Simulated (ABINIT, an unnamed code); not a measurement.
# K2S (Fm-3m): Bethe-Salpeter spectra with ABINIT, part 2 of 3

Wanted: excitons and ε₂ of K2S (Fm-3m), with cost.

ABINIT 10.8.3.22 (patched build) and the unnamed code; PBE and many-body steps on it, plane waves. Known limits of the many-body steps: not at the basis limit; coarse k mesh; bindings not settled in the k mesh.

So far. Step 5 (Excitons): The lowest state lies at 2.821 eV, 1.091 eV under the direct gap. Step 6 (Triplet (no exchange term)): The lowest triplet lies at 2.739 eV; without spin-orbit coupling triplets are dark, so no spectrum is read.

**7. Beyond Tamm-Dancoff**

Level of this step: Bethe-Salpeter equation on PBE with a scissors shift, plane waves, norm-conserving pseudopotentials (ABINIT).

File run.abi:

```
acell 3*1.0 Angstrom
rprim 
  -0.000000000000 3.695500000000 3.695500000000
  3.695500000000 -0.000000000000 3.695500000000
  3.695500000000 3.695500000000 -0.000000000000
ntypat 2
znucl 19 16
natom 3
typat 1 1 2
xred 
  0.250000000000 0.250000000000 0.250000000000
  0.750000000000 0.750000000000 0.750000000000
  0.000000000000 0.000000000000 0.000000000000
pp_dirpath "pseudos"
pseudos "K.upf, S.upf"
ecut 33
ngkpt 2 2 2
nshiftk 1
shiftk 0 0 0
kptopt 1
chksymbreak 0
istwfk *1
occopt 1
irdwfk 1
optdriver 99
bs_calctype 1
mbpt_sciss 1.316 eV
bs_loband 10
nband 14
bs_exchange_term 1
bs_coulomb_term 11
bs_coupling 1
bs_algorithm 1
bs_freq_mesh 0 8 0.05 eV
zcut 0.15 eV
ecuteps 3.6
ecutwfn 16.5
inclvkb 2
irdscr 1
indata_prefix "in"
outdata_prefix "out"
tmpdata_prefix "tmp"
```

Command:

```
$ abinit run.abi > log
```

Numbers of over 12 decimals in the logs are rounded to 6 here.

What it wrote:

```text
.Version 10.8.3.22 of ABINIT. v10.8.2 released Aug 2026.

 Symmetries : space group Fm -3 m (#225); Bravais cF (face-center cubic)
[... echo of the input left out ...]
== DATASET  1 ==================================================================
-   mpi_nproc: 1, omp_nthreads: -1 (-1 if OMP is not activated)

--- !DatasetInfo
iteration_state: {dtset: 1, }
dimensions: {natom: 3, nkpt: 3, mband: 14, nsppol: 1, nspinor: 1, nspden: 1, mpw: 2200, }
cutoff_energies: {ecut:  16.5, pawecutdg:  -1.0, }
electrons: {nelect:   2.40000000E+01, charge:   0.00000000E+00, occopt:   1.00000000E+00, tsmear:   1.00000000E-02, }

 Exciton: Calculation of dielectric properties by solving the Bethe-Salpeter equation
 in frequency domain and reciprocal space on a transitions basis set.
 Based on a program developed by L. Reining, V. Olevano, F. Sottile,
 S. Albrecht, and G. Onida. Incorporated in ABINIT by M. Giantomassi.

.Using double precision arithmetic ; gwpc =  8

[... cell and pseudopotentials left out ...]
--------------------------------------------------------------------------------

 ==== K-mesh for the wavefunctions ====
 Number of points in the irreducible wedge :     3
[... list of points left out ...]
 Together with 48 symmetry operations and time-reversal symmetry
 yields     8 points in the full Brillouin Zone.

 ==== Q-mesh for the screening function ====
 Number of points in the irreducible wedge :     3
[... list of points left out ...]
 Together with 48 symmetry operations and time-reversal symmetry
 yields     8 points in the full Brillouin Zone.

 vcoul_init : cutoff-mode = AUXILIARY_FUNCTION
 q-points for optical limit:   1
     1)      0.000010    0.000020    0.000030
 setmesh: FFT mesh size selected  =    27x   27x   27
[...]
q = (  0.000000  0.000000  1.283399) [r.l.u.]
 q = (  0.000000  1.111456  1.111456) [r.l.u.]
 q = (  1.111456  0.000000  1.111456) [r.l.u.]
 q = (  1.111456  1.111456  0.000000) [r.l.u.]
 Number of electrons calculated from density =   23.9958; Expected =   24.0000
 average of density, n =  0.035228
 r_s =    1.8924
 omega_plasma =   18.1051 [eV]

. Writing resonant excitonic Hamiltonian on file out_BSR; file size=   0.00 [Gb].
. Writing coupling excitonic Hamiltonian on file out_BSC; file size=   0.00 [Gb].
. Direct diagonalization of the full excitonic Hamiltonian, Matrix size= 96
. Using LAPACK sequential version to solve FHv = ev with H positive definite.
 First excitonic eigenvalue:    2.82 [eV].
 Last  excitonic eigenvalue:    6.41 [eV].

 GW  direct gap       3.91  0.00 [eV]
 EXC direct gap       2.82  0.00 [eV]
 EXC binding energy   1.09  0.00 [eV]

 Excitonic eigenvalues up to the GW energy gap [eV]
 49 (  2.82  0.00)
 50 (  2.82  0.00)
 51 (  2.82  0.00)
[...]
56 (  3.81  0.00)
 57 (  3.85  0.00)

 Macroscopic dielectric function:
 omega [eV] <KS_RPA_nlf>  <GW_RPA_nlf>  <BSE>
   0.0000   2.9040   0.0000   2.3957   0.0000   2.7964  -0.0000
   0.0500   2.9044   0.0026   2.3958   0.0009   2.7968   0.0023
   0.1000   2.9057   0.0051   2.3963   0.0018   2.7979   0.0046
[...]
0.4000   2.9314   0.0212   2.4051   0.0071   2.8209   0.0189
   0.4500   2.9389   0.0241   2.4076   0.0081   2.8276   0.0214

 Writing KS-RPA macroscopic dielectric function without local fields to file: out_RPA_NLF_MDF
 Writing GW-RPA macroscopic dielectric function without local fields to file: out_GW_NLF_MDF
 Writing EXC Macroscopic dielectric function to file: out_EXC_MDF

== END DATASET(S) ==============================================================
================================================================================

 -outvars: echo values of variables after computation  --------
           etotal      0.0000000000E+00
            nband          14
             nkpt           3
          spgroup         225
 [... the other variables as echoed above ...]

 Calculation completed.
```

Hardware: 1 MPI rank of Arm Neoverse V1, shared host.

This step gave:

| Item | Value |
| --- | --- |
| direct gap of the transition levels | 3.912 eV |
| transitions in the window | 48 |
| lowest state | 2.82 eV |
| binding of the lowest state below the direct gap | 1.092 eV |
| Coulomb term of one mesh cell | 1.291 eV |

The binding is 0.85 times the screened Coulomb term of one mesh cell (1.29 eV), so it is not shown settled.

The lowest state lies at 2.820 eV, 1.092 eV under the direct gap.

**8. RPA with local fields (no direct term)**

run.abi, as its differences from that of step 7:

```diff
@@ -28,8 +28,8 @@
 bs_loband 10
-nband 14
+nband 16
 bs_exchange_term 1
-bs_coulomb_term 11
-bs_coupling 1
-bs_algorithm 1
-bs_freq_mesh 0 8 0.05 eV
+bs_coulomb_term 0
+bs_coupling 0
+bs_algorithm 2
+bs_freq_mesh 0 10 0.1 eV
 zcut 0.15 eV
@@ -39,2 +39,4 @@
 irdscr 1
+bs_haydock_niter 300
+bs_haydock_tol -0.02 0
 indata_prefix "in"
```

Command:

```
$ abinit run.abi > log
```

What it wrote:

```text
.Version 10.8.3.22 of ABINIT. v10.8.2 released Aug 2026.

 Symmetries : space group Fm -3 m (#225); Bravais cF (face-center cubic)
[... echo of the input left out ...]
== DATASET  1 ==================================================================
-   mpi_nproc: 1, omp_nthreads: -1 (-1 if OMP is not activated)

--- !DatasetInfo
iteration_state: {dtset: 1, }
dimensions: {natom: 3, nkpt: 3, mband: 16, nsppol: 1, nspinor: 1, nspden: 1, mpw: 2200, }
cutoff_energies: {ecut:  16.5, pawecutdg:  -1.0, }
[...]
0.1000   3.1422   0.0053   2.5901   0.0019   2.4839   0.0016
   0.2000   3.1475   0.0107   2.5920   0.0037   2.4855   0.0032
[...]
0.8000   3.2612   0.0496   2.6304   0.0159   2.5184   0.0136
   0.9000   3.2966   0.0584   2.6417   0.0182   2.5281   0.0156

== END DATASET(S) ==============================================================
================================================================================

 -outvars: echo values of variables after computation  --------
           etotal      0.0000000000E+00
            nband          16
             nkpt           3
          spgroup         225
 [... the other variables as echoed above ...]

 Calculation completed.
```

This step gave:

- direct gap of the transition levels: 3.912 eV
- transitions in the window: 96

**9. Dielectric constant by perturbation theory**

This step: unnamed code; DFT, PBE, linear response to an electric field, plane waves, PAW.

The response to a uniform field gives ε∞, a yardstick for the screening that GW builds on its mesh.

File input.yaml:

```yaml
crystal:
  lattice:
    - [0.0, 3.6955, 3.6955]
    - [3.6955, 0.0, 3.6955]
    - [3.6955, 3.6955, 0.0]
  atoms:
    - { symbol: K, position: [0.25, 0.25, 0.25] }
    - { symbol: K, position: [0.75, 0.75, 0.75] }
    - { symbol: S, position: [0.0, 0.0, 0.0] }
kpoints:
  mp_grid: { grid: [6, 6, 6] }
hamiltonian:
  xc: pbe
scf:
  occupations: { method: fixed }
dielectric: {}
```

Command:

```
$ dft run input.yaml --threads 1 --pin off --max-ram 1382MiB --backend cpu --events-out ev --progress --plain --runs-dir out
```

What it wrote:

```text
Engine: dft, aarch64-unknown-linux-gnu
Pseudopotentials: kind: paw
Pseudopotential: K, paw, valence charge 9, recommended cutoff 420 eV (normal), K.paw
Pseudopotential: S, paw, valence charge 6, recommended cutoff 420 eV (normal), S.paw
Functional definition: PBE
  parameter kappa = 0.804
  parameter beta = 0.066725
  exchange = pbe_x(kappa = kappa, mu = beta*pi^2/3)
  correlation = pbe_c(beta = beta)
[...]
site 1:
         0.97205    0.00000   -0.00000
         0.00000    0.97205   -0.00000
         0.00000   -0.00000    0.97205
    site 2:
        -1.94411   -0.00000    0.00000
        -0.00000   -1.94411    0.00000
        -0.00000    0.00000   -1.94411
  Z* charge neutrality: 5.787e-4 e pre-enforcement
  solved inside a basis spanned on kpoints, on 6×6×6 k-points, its susceptibility summed on 10×10×10: ε∞ is read to err by 6.7e-3, Z* by 9.7e-3 e (field_mesh: kpoints solves on kpoints); Z* is corrected for what the basis lacks
[key lines of the parts left out:]
SCF converged after 8 iterations
Free energy (F): -3980.854360 eV
Fermi energy:    2.650543 eV
```

Wall time 41 s (1 thread); peak memory 0.51 GiB.

The field response gives a mean ε∞ of 3.10, which the model screening below takes as its input.

**10. Model screening**

This step: ABINIT 10.8.3.22 (patched build); Bethe-Salpeter equation on PBE with a scissors shift, plane waves, norm-conserving pseudopotentials.

run.abi, as its differences from that of step 8:

```diff
@@ -30,3 +30,3 @@
 bs_exchange_term 1
-bs_coulomb_term 0
+bs_coulomb_term 21
 bs_coupling 0
@@ -38,3 +38,4 @@
 inclvkb 2
-irdscr 1
+mdf_epsinf 3.1
+irdden 1
 bs_haydock_niter 300
```

Command:

```
$ abinit run.abi > log
```

What it wrote:

```text
.Version 10.8.3.22 of ABINIT. v10.8.2 released Aug 2026.

 Symmetries : space group Fm -3 m (#225); Bravais cF (face-center cubic)
[... echo of the input left out ...]
== DATASET  1 ==================================================================
-   mpi_nproc: 1, omp_nthreads: -1 (-1 if OMP is not activated)

--- !DatasetInfo
iteration_state: {dtset: 1, }
dimensions: {natom: 3, nkpt: 3, mband: 16, nsppol: 1, nspinor: 1, nspden: 1, mpw: 2200, }
cutoff_energies: {ecut:  16.5, pawecutdg:  -1.0, }
[...]
0.1000   3.1422   0.0053   2.5901   0.0019   3.0836   0.0049
   0.2000   3.1475   0.0107   2.5920   0.0037   3.0885   0.0099
[...]
0.8000   3.2612   0.0496   2.6304   0.0159   3.1934   0.0454
   0.9000   3.2966   0.0584   2.6417   0.0182   3.2258   0.0533

== END DATASET(S) ==============================================================
================================================================================

 -outvars: echo values of variables after computation  --------
           etotal      0.0000000000E+00
            nband          16
             nkpt           3
          spgroup         225
 [... the other variables as echoed above ...]

 Calculation completed.
```

This step gave:

```
direct gap of the transition levels : 3.912 eV
transitions in the window           : 96
Coulomb term of one mesh cell       : 1.417 eV
```

**11. Empty states on the mesh, 4×4×4 mesh, 27 bands**

This step: DFT, PBE, plane waves, norm-conserving pseudopotentials.

File run.abi:

```
acell 3*1.0 Angstrom
rprim 
  -0.000000000000 3.695500000000 3.695500000000
  3.695500000000 -0.000000000000 3.695500000000
  3.695500000000 3.695500000000 -0.000000000000
ntypat 2
znucl 19 16
natom 3
typat 1 1 2
xred 
  0.250000000000 0.250000000000 0.250000000000
  0.750000000000 0.750000000000 0.750000000000
  0.000000000000 0.000000000000 0.000000000000
pp_dirpath "pseudos"
pseudos "K.upf, S.upf"
ecut 33
ngkpt 4 4 4
nshiftk 1
shiftk 0.11 0.21 0.31
kptopt 3
chksymbreak 0
iscf -2
irdden 1
istwfk *1
nband 27
nbdbuf 4
tolwfr 1e-09
nstep 60
prtvol 0
indata_prefix "in"
outdata_prefix "out"
tmpdata_prefix "tmp"
```

Command:

```
$ abinit run.abi > log
```

What it wrote:

```text
.Version 10.8.3.22 of ABINIT. v10.8.2 released Aug 2026.

 Symmetries : space group Fm -3 m (#225); Bravais cF (face-center cubic)
[... echo of the input left out ...]
== DATASET  1 ==================================================================
-   mpi_nproc: 1, omp_nthreads: -1 (-1 if OMP is not activated)

--- !DatasetInfo
iteration_state: {dtset: 1, }
dimensions: {natom: 3, nkpt: 64, mband: 27, nsppol: 1, nspinor: 1, nspden: 1, mpw: 6181, }
cutoff_energies: {ecut:  33.0, pawecutdg:  -1.0, }
[...]
-0.29139    0.05298    0.05455    0.05459    0.15339    0.26228    0.26338    0.33341
   0.33631    0.33799    0.36591    0.37014    0.37159    0.42982    0.43050    0.43095
   0.47558    0.47897    0.50219
 prteigrs : prtvol=0 or 1, do not print more k-points.

== END DATASET(S) ==============================================================
================================================================================

 -outvars: echo values of variables after computation  --------
            nband          27
             nkpt          64
          spgroup         225
 [... the other variables as echoed above ...]

 Calculation completed.
```

This step gave:

```
gap                                                           : 2.496 eV
k of the valence top                                          : -0.4725, -0.4475, 0.0775
k of the conduction bottom                                    : 0.0275, 0.0525, 0.0775
least direct gap                                              : 2.688 eV
k points computed                                             : 64
lowest point of the top converged band, above the valence top : 9.275 eV
```

On this mesh the gap is 2.496 eV.

**12. Denser, shifted k mesh (4×4×4)**

This step: Bethe-Salpeter equation on PBE with a scissors shift, plane waves, norm-conserving pseudopotentials.

run.abi, as its differences from that of step 11:

```diff
@@ -21,10 +21,23 @@
 chksymbreak 0
-iscf -2
+istwfk *1
+occopt 1
+irdwfk 1
+optdriver 99
+bs_calctype 1
+mbpt_sciss 1.316 eV
+bs_loband 10
+nband 18
+bs_exchange_term 1
+bs_coulomb_term 21
+bs_coupling 0
+bs_algorithm 2
+bs_freq_mesh 0 10 0.1 eV
+zcut 0.15 eV
+ecuteps 3
+ecutwfn 16.5
+inclvkb 2
+mdf_epsinf 3.1
 irdden 1
-istwfk *1
-nband 27
-nbdbuf 4
-tolwfr 1e-09
-nstep 60
-prtvol 0
+bs_haydock_niter 300
+bs_haydock_tol -0.02 0
 indata_prefix "in"
```

Command:

```
$ abinit run.abi > log
```

What it wrote:

```text
.Version 10.8.3.22 of ABINIT. v10.8.2 released Aug 2026.

 Symmetries : space group Fm -3 m (#225); Bravais cF (face-center cubic)
[... echo of the input left out ...]
== DATASET  1 ==================================================================
-   mpi_nproc: 1, omp_nthreads: -1 (-1 if OMP is not activated)

--- !DatasetInfo
iteration_state: {dtset: 1, }
dimensions: {natom: 3, nkpt: 64, mband: 18, nsppol: 1, nspinor: 1, nspden: 1, mpw: 2197, }
cutoff_energies: {ecut:  16.5, pawecutdg:  -1.0, }
[...]
0.1000   2.6924   0.0025   2.3285   0.0011   2.6451   0.0023
   0.2000   2.6949   0.0049   2.3295   0.0022   2.6474   0.0046
[...]
0.8000   2.7460   0.0215   2.3517   0.0091   2.6948   0.0198
   0.9000   2.7613   0.0247   2.3581   0.0103   2.7089   0.0227

== END DATASET(S) ==============================================================
================================================================================

 -outvars: echo values of variables after computation  --------
           etotal      0.0000000000E+00
            nband          18
             nkpt          64
          spgroup         225
 [... the other variables as echoed above ...]

 Calculation completed.
```

This step gave:

```yaml
direct_gap_of_the_transition_levels: 4.004 eV
transitions_in_the_window: 1152
coulomb_term_of_one_mesh_cell: 0.7085 eV
```

The ε₂ has structure finer than the step of the table below, so its rows give means over 0.5 eV, whole bins alone (the curve runs from 0 to 10 eV). Peaks (eV: height): BSE 3.30: 2.76, 3.90: 3.57, 6.00: 5.21; no electron-hole interaction 5.50: 3.49, 6.90: 5.18; Kohn-Sham, no shift 4.20: 3.50, 5.60: 5.20.

Mean over the three Cartesian directions of q; broadening 0.15 eV; transition window only. Limits: finite bands, cutoff and mesh; exciton not shown settled in the k mesh. ε₂ against photon energy; means over each step:

| photon energy (eV) | BSE | no electron-hole interaction | Kohn-Sham, no shift |
| --- | --- | --- | --- |
| 0.5 | 0.0119 | 0.00555 | 0.0128 |
| 1.0 | 0.0262 | 0.0117 | 0.0286 |
| 1.5 | 0.0470 | 0.0191 | 0.0532 |
| 2.0 | 0.0854 | 0.0293 | 0.111 |
| 2.5 | 0.191 | 0.0449 | 0.492 |
| 3.0 | 1.04 | 0.0746 | 0.737 |
| 3.5 | 2.06 | 0.173 | 1.95 |
| 4.0 | 3.10 | 0.669 | 3.12 |
| 4.5 | 2.37 | 1.03 | 2.47 |
| 5.0 | 1.43 | 2.47 | 1.58 |
| 5.5 | 2.40 | 3.23 | 4.42 |
| 6.0 | 4.52 | 1.76 | 4.16 |
| 6.5 | 2.60 | 2.45 | 2.67 |
| 7.0 | 1.83 | 4.79 | 1.60 |
| 7.5 | 1.40 | 3.58 | 1.72 |
| 8.0 | 1.68 | 2.18 | 0.785 |
| 8.5 | 1.02 | 1.60 | 0.186 |
| 9.0 | 0.266 | 1.51 | 0.0854 |
| 9.5 | 0.0922 | 0.464 | 0.0539 |

**13. Empty states on the mesh, 4×4×4 mesh, 27 bands**

This step: DFT, PBE, plane waves, norm-conserving pseudopotentials.

run.abi, as its differences from that of step 12:

```diff
@@ -21,23 +21,10 @@
 chksymbreak 0
+iscf -2
+irdden 1
 istwfk *1
-occopt 1
-irdwfk 1
-optdriver 99
-bs_calctype 1
-mbpt_sciss 1.316 eV
-bs_loband 10
-nband 18
-bs_exchange_term 1
-bs_coulomb_term 21
-bs_coupling 0
-bs_algorithm 2
-bs_freq_mesh 0 10 0.1 eV
-zcut 0.15 eV
-ecuteps 3
-ecutwfn 16.5
-inclvkb 2
-mdf_epsinf 3.1
-irdden 1
-bs_haydock_niter 300
-bs_haydock_tol -0.02 0
+nband 27
+nbdbuf 4
+tolwfr 1e-09
+nstep 60
+prtvol 0
 indata_prefix "in"
```

Command:

```
$ abinit run.abi > log
```

What it wrote:

```text
.Version 10.8.3.22 of ABINIT. v10.8.2 released Aug 2026.

 Symmetries : space group Fm -3 m (#225); Bravais cF (face-center cubic)
[... echo of the input left out ...]
== DATASET  1 ==================================================================
-   mpi_nproc: 1, omp_nthreads: -1 (-1 if OMP is not activated)

--- !DatasetInfo
iteration_state: {dtset: 1, }
dimensions: {natom: 3, nkpt: 64, mband: 27, nsppol: 1, nspinor: 1, nspden: 1, mpw: 6181, }
cutoff_energies: {ecut:  33.0, pawecutdg:  -1.0, }
[...]
-0.29139    0.05298    0.05455    0.05459    0.15339    0.26228    0.26338    0.33341
   0.33631    0.33799    0.36591    0.37014    0.37159    0.42982    0.43050    0.43095
   0.47558    0.47897    0.50219
 prteigrs : prtvol=0 or 1, do not print more k-points.

== END DATASET(S) ==============================================================
================================================================================

 -outvars: echo values of variables after computation  --------
            nband          27
             nkpt          64
          spgroup         225
 [... the other variables as echoed above ...]

 Calculation completed.
```

Numbers from this step:

```
gap                                                           : 2.496 eV
k of the valence top                                          : -0.4725, -0.4475, 0.0775
k of the conduction bottom                                    : 0.0275, 0.0525, 0.0775
least direct gap                                              : 2.688 eV
k points computed                                             : 64
lowest point of the top converged band, above the valence top : 9.275 eV
```

On this mesh the gap is 2.496 eV.

(Continued in part 3 of 3.)

[Paths, hosts, dates, memory and timing lines, banners, echoed tables and standing remarks are left out of the program output.]

[Logs are printed without paths, hosts, clocks, repeated set-up lines and the standing remarks that a program may print on its own settings, such as how far it seeks lower states.]

[Runs of the session that timed out or met a known fault of the program may be left out.]

[Hosts, paths, dates, database ids (printed as entryN), source tags and the programs' standing remarks are cut or masked in the printed files.]

[G0W0 gaps are taken among the corrected bands and points alone; a level outside them can change the order at an edge.]

[Where the unnamed code stands beside ABINIT at settings called matched, ABINIT's density can come from a denser mesh and the files from another edition; pairs whose starting gaps differed by over 0.03 eV were left out, so agreement reads better than it is.]
